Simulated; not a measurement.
# GeP (F-43m): Grüneisen parameters, part 2 of 2

Wanted: mode Grüneisen parameters of GeP (F-43m).

DFT PBEsol, scalar-relativistic, plane waves, PAW; PAW set soft_1.

So far, highest frequency on the path or at a solved wavevector (cm⁻¹): step 2 (the dispersion) 264; step 4 (phonons at the other volume, volume ratio 0.97) 276.

**6. Phonons at the other volume, volume ratio 1.03**

The phonons are repeated at this volume on the same k and q meshes.

input.yaml

```yaml
crystal:
  lattice:
    - [0.0, 2.8320489672, 2.8320489672]
    - [2.8320489672, 0.0, 2.8320489672]
    - [2.8320489672, 2.8320489672, 0.0]
  atoms:
    - { symbol: Ge, position: [0.0, 0.0, 0.0] }
    - { symbol: P, position: [0.75, 0.75, 0.75] }
kpoints:
  mp_grid: { grid: [12, 12, 12] }
hamiltonian:
  xc: pbesol
  pseudopotentials: { kind: paw, paw: { folder: soft_1 }, xc_functional: pbe }
scf:
  occupations: { method: methfessel_paxton, width: 0.2 }
output:
  eigenvalues: true
phonons:
  method: dfpt
  qmesh: [4, 4, 4]
  temperatures: { t_max: 1000, t_step: 50 }
  qpath:
    path:
      - [[0.0, 0.0, 0.0], [-0.5, -0.5, 0.0], [-0.375, -0.375, 0.25]]
      - [[-0.375, 0.0, 0.375], [0.0, 0.0, 0.0], [0.0, 0.0, 0.5], [-0.5, -0.25, 0.25], [-0.5, -0.5, 0.0]]
    npoints: 10
```

Run with:

```console
$ dft run input.yaml --threads 4 --pin off --max-ram 10240MiB --backend cpu --events-out ev --progress --plain --runs-dir out
```

Numbers of over 12 decimals in the logs are rounded to 6 here.

The program printed:

```text
[...]
Crystal: 2 atoms, lattice volume = 45.429 Å³
Basis set: ecut = 420 eV, 893 PW (Γ), exchange–correlation on 54×54×54 points (8 copies of the dense FFT grid, shifted against one another)
Bands: 14, of which v1, the nominal top of the filled ones, is band 10 counted from 1 (9 counted from 0)
Symmetry: 24 space group operations
k-points: 72 of 1728 (time reversal used)
[...]
k-point 71: bands = [... 6 lower, -2.0956, 2.3020, 2.3752, 9.2674, 10.1383, 10.3709, 11.1096, 15.5335]
[...]
ASR residual: 1.464e-5 → 0.000e0 eV/Å²; symmetrization residual: 1.883e-6 eV/Å²
  ASR residual per site (eV/Å²): 2.17e-6 1.46e-5
  Γ frequencies (cm⁻¹): 0.00 0.00 0.00 235.72 235.72 235.72
--- Phonons (arbitrary-q DFPT): 8 irreducible q on the 4×4×4 mesh ---
[...]
interpolated dispersion: 62 rows × 6 modes
[...]
[key lines of the parts left out:]
SCF converged after 11 iterations
Free energy (F): -4992.991310 eV
Fermi energy:    7.442054 eV
```

Elapsed: 3.3 min, on 4 threads of Arm Neoverse V2, shared host; peak memory 2.6 GiB.

This step gave:

```
sum-rule residual before enforcement                    : 1.46e-5 eV/Å²
lowest frequency on the path                            : -126.3 cm⁻¹
highest frequency on the path or at a solved wavevector : 254.7 cm⁻¹
highest optical mode at the zone centre (no LO-TO term) : 235.7 cm⁻¹
lowest optical zone-centre mode                         : 235.7 cm⁻¹
lowest mode on the q mesh (acoustic modes at Γ apart)   : -123 cm⁻¹
```

Frequencies (cm⁻¹) solved at each irreducible wavevector; negative means imaginary. Frequencies by wavevector, by row:

| q in reciprocal lattice units | star | mode 1 | mode 2 | mode 3 | mode 4 | mode 5 | mode 6 |
| --- | --- | --- | --- | --- | --- | --- | --- |
| 0 0 0 | 1 | 0 | 0 | 0 | 235.7 | 235.7 | 235.7 |
| 0 0 0.25 | 8 | -112.2 | -33.6 | -33.6 | 197.7 | 249.2 | 249.2 |
| 0 0 -0.5 | 4 | 11.4 | 11.4 | 95.6 | 129.4 | 249.7 | 249.7 |
| 0 0.25 0.25 | 6 | -97.2 | -57.6 | -57.6 | 141.6 | 251.1 | 251.1 |
| 0 0.25 -0.5 | 24 | -95.6 | -48.1 | 54.7 | 135.1 | 181 | 221.8 |
| 0 0.25 -0.25 | 12 | -123 | -59.6 | -51.7 | 153 | 179.4 | 240.6 |
| 0 -0.5 -0.5 | 3 | 56 | 56 | 123 | 139.1 | 216.3 | 216.3 |
| 0.25 -0.5 -0.25 | 6 | -110.2 | -77.7 | 34.3 | 134.9 | 160.5 | 172.3 |

The highest optical mode at the zone centre (no LO-TO term) is 235.7 cm⁻¹, -10.2 cm⁻¹ against the base run.

**7. Grüneisen parameters**

The Grüneisen parameter of a mode is minus the logarithmic change of its frequency with volume, −d ln ω / d ln V; weighted by heat capacity it gives the expansion.

Numbers from this step:

| Quantity | Value |
| --- | --- |
| bulk modulus | 45.9 GPa |

The phonon branches at the labelled points (cm⁻¹):

| point | branch 1 | branch 2 | branch 3 | branch 4 | branch 5 | branch 6 |
| --- | --- | --- | --- | --- | --- | --- |
| Γ | 0 | 0 | 0 | 246 | 246 | 246 |
| halfway | -88 | -63 | -63 | 150 | 261 | 261 |
| X | 47 | 47 | 132 | 159 | 232 | 232 |
| halfway | -18 | -7 | 135 | 140 | 202 | 228 |
| U | -70 | -68 | -19 | 145 | 160 | 227 |
| jump to K | -70 | -68 | -19 | 145 | 160 | 227 |
| halfway | -108 | -72 | -35 | 200 | 218 | 256 |
| Γ | 0 | 0 | 0 | 246 | 246 | 246 |
| halfway | -116 | -40 | -40 | 203 | 259 | 259 |
| L | -22 | -22 | 122 | 128 | 262 | 262 |
| halfway | -95 | -74 | 53 | 134 | 195 | 230 |
| W | -120 | -83 | 69 | 146 | 163 | 188 |
| halfway | -63 | -43 | 123 | 144 | 191 | 210 |
| X | 47 | 47 | 132 | 159 | 232 | 232 |

The same for volume x 0.97:

| point | branch 1 | branch 2 | branch 3 | branch 4 | branch 5 | branch 6 |
| --- | --- | --- | --- | --- | --- | --- |
| Γ | 0 | 0 | 0 | 261 | 261 | 261 |
| X | 35 | 35 | 146 | 181 | 249 | 249 |
| U | -77 | -75 | 70 | 156 | 175 | 242 |
| K | -77 | -75 | 70 | 156 | 175 | 242 |
| Γ | 0 | 0 | 0 | 261 | 261 | 261 |
| L | -32 | -32 | 130 | 151 | 275 | 275 |
| W | -126 | -87 | 100 | 163 | 167 | 207 |
| X | 35 | 35 | 146 | 181 | 249 | 249 |

The same for volume x 1.03:

| point | branch 1 | branch 2 | branch 3 | branch 4 | branch 5 | branch 6 |
| --- | --- | --- | --- | --- | --- | --- |
| Γ | 0 | 0 | 0 | 236 | 236 | 236 |
| X | 56 | 56 | 123 | 139 | 216 | 216 |
| U | -65 | -59 | -57 | 135 | 152 | 214 |
| K | -65 | -59 | -57 | 135 | 152 | 214 |
| Γ | 0 | 0 | 0 | 236 | 236 | 236 |
| L | 11 | 11 | 96 | 129 | 250 | 250 |
| W | -110 | -78 | 34 | 135 | 160 | 172 |
| X | 56 | 56 | 123 | 139 | 216 | 216 |

The first set of phonon branches as a text plot (rows in cm⁻¹):

```
    268 |   ****                             ******
    251 |***    **           ****************     ***
    234 | *       ***********    *  **   **         ***        **
    217 |  *                    ****       *         * *      **
    201 |   *          *       **           *         * *   ***
    184 |               *    ***             *         * *** *
    167 |    **      *   ** *                 **        *****
    150 |      *    * * *******                 *        ***** **
    134 |       ********   *                     ********     ***
    117 |         **                             ***         *
    100 |               *                       *   *       *
     83 |                                            *
     66 |                *                               ***
     50 |        *  ***                        *      *         *
     33 |         **                                   *       *
     16 |                         ****                  *
     -1 |*             *         *    **
    -17 | *            *  *             **      **            *
    -34 | *      *              *    *  * ******  **          *
    -51 |  *    *       *    ***    *              **        *
    -68 |   *****        ** *** * ***    *    *     ***     *
    -84 |    ***           **    *                   * ***** *
   -101 |                  *    ****      *  *        **    *
   -118 |                   ****           **           ****
         Γ           X  U|K            Γ         L        W     X
```

**8. Summary of results**

```json
{
 "bulk modulus": "45.9 GPa"
}
```

What this shows: No expansion is given, because modes are imaginary at one volume or more. The highest optical mode at Γ goes from 261 to 236 cm⁻¹ as the cell grows, a Grüneisen parameter of 1.71. Branches are matched by rank, so values near crossings are rough. Where the functional closes the gap at Γ, the partly filled states at that one point of a Γ-centred mesh soften the zone-centre modes by up to a few per cent. With no gap, or one that is small against the smearing, the frequencies hang on the k mesh and the smearing, most of all near Kohn anomalies. The phonon runs are without spin polarisation, although the cell has an odd electron count. The PAW files were made for PBE and serve the other functionals too.

[Logs are printed without paths, hosts, clocks, repeated set-up lines and the standing remarks that a program may print on its own settings, such as how far it seeks lower states.]

[Hosts, paths, dates, database ids (printed as entryN), source tags and the programs' standing remarks are cut or masked in the printed files.]
